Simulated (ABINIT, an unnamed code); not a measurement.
## AlAs: vibrational entropy S against temperature, fitted and tested on a withheld row

System: AlAs, 1 Al and 1 As in the cell, space group F-43m. Cell as run: a = 4.012, b = 4.012, c = 4.012 Å, angles 60.0, 60.0, 60.0°, 2 atoms.

Method: DFT PBEsol, scalar-relativistic, plane waves, PseudoDojo norm-conserving pseudopotentials (ABINIT 10.8.3). Settings shared by all rows: cutoff 38 Ha, 8×8×8 k-mesh, nonlocal form spherical harmonics, fixed occupations, 2×2×2 q-mesh, DOS mesh 14×14×14. The base run prints -0.82 GPa, mostly the error of a finite basis; the relaxation, with a smoothed cutoff, had brought the cell to rest. These are harmonic frequencies at zero temperature: anharmonic shifts and linewidths and thermal expansion are left out. The unnamed code's log warns that force constants on this k mesh are to be taken as unconverged, an error that the frequencies of both programs share. The cutoff lies under the value recommended for these files.

Harmonic thermodynamic functions per atom, summed over the density of states scaled to three modes an atom; melting is ignored.

The table, with one value held back:

```
temperature (K)  vibrational entropy S (J/mol-atom/K)
              0                                  0.00
             50                                  3.14
            100                                  9.06
            200                                 19.89
            300                                 28.29
            400                                     ?
            500                                 40.05
            600                                 44.42
            700                                 48.16
            800                                 51.42
            900                                 54.31
           1000                                 56.90
```

Q: Choose a law, fit it, and give the withheld vibrational entropy S (temperature = 400 K).

**Law.** At high temperature the harmonic entropy is S = 3R [ln(T/θ₀) + 1] + b/T², with kθ₀ the geometric mean of ħω, so S − 3R ln T is a straight line in 1/T² (3R = 24.943 J/(mol K), T in K). Only rows from 300 K up are used. In symbols, S − 3R ln T = c0 + c1 (10⁴/T²), with vibrational entropy S in J/mol-atom/K.

**Fit.** Least squares on 7 rows: the means are 0.0338953 for 10⁴/T² and -115.06 for S − 3R ln T; the sums about the means are Sxx = 0.00758787 and Sxy = 0.106315. So c1 = Sxy/Sxx = 14.0112 and c0 = -115.06 − c1 × 0.0338953 = -115.535.

```
temperature (K)    10⁴/T²  S − 3R ln T  computed     fit  computed − fit
            300   0.11111    -113.9817     28.29  28.294          -0.004
            500      0.04    -114.9635     40.05  40.039           0.011
            600  0.027778    -115.1412     44.42  44.415           0.005
            700  0.020408    -115.2462     48.16  48.157           0.003
            800  0.015625    -115.3169     51.42  51.421          -0.001
            900  0.012346    -115.3649     54.31  54.313          -0.003
           1000      0.01    -115.4029     56.90  56.908          -0.008
```

The intercept is 3R (1 − ln θ₀), so θ₀ = exp(1 − c0/3R) = 279 K, or 194 cm⁻¹.

**Prediction.** At temperature = 400 K, 10⁴/T² = 0.0625, the fit gives S − 3R ln T = -114.6593, so the law predicts 34.788 J/mol-atom/K. The computed value is 34.80 J/mol-atom/K, 0.012 above the prediction (under 0.1 % of it). The row lies between fitted rows, so this is an interpolation.

Wall times in the study that this comes from, which may hold more runs than are used here (ABINIT, PBEsol, AlAs, 2 atoms, k-mesh 8×8×8, cutoff 38 Ha), on shared hosts:

| run | q-mesh | hardware | wall time |
| --- | --- | --- | --- |
| single point | – | 8 MPI ranks of Arm Neoverse V2 | 10 s |
| phonons by linear response | 2×2×2 | 8 MPI ranks of Arm Neoverse V2 | 8.2 min |
| phonon density of states | 2×2×2 | 1 thread of Arm Neoverse V2 | 2 s |

Each time is that of one step. Some steps read the files of earlier runs, which need not all be listed here.

[Host names and launcher messages were left out of these logs when they were recorded.]

[Logs are printed without paths, hosts, clocks, repeated set-up lines and the standing remarks that a program may print on its own settings, such as how far it seeks lower states.]

[Hosts, paths, dates, database ids (printed as entryN), source tags and the programs' standing remarks are cut or masked in the printed files.]
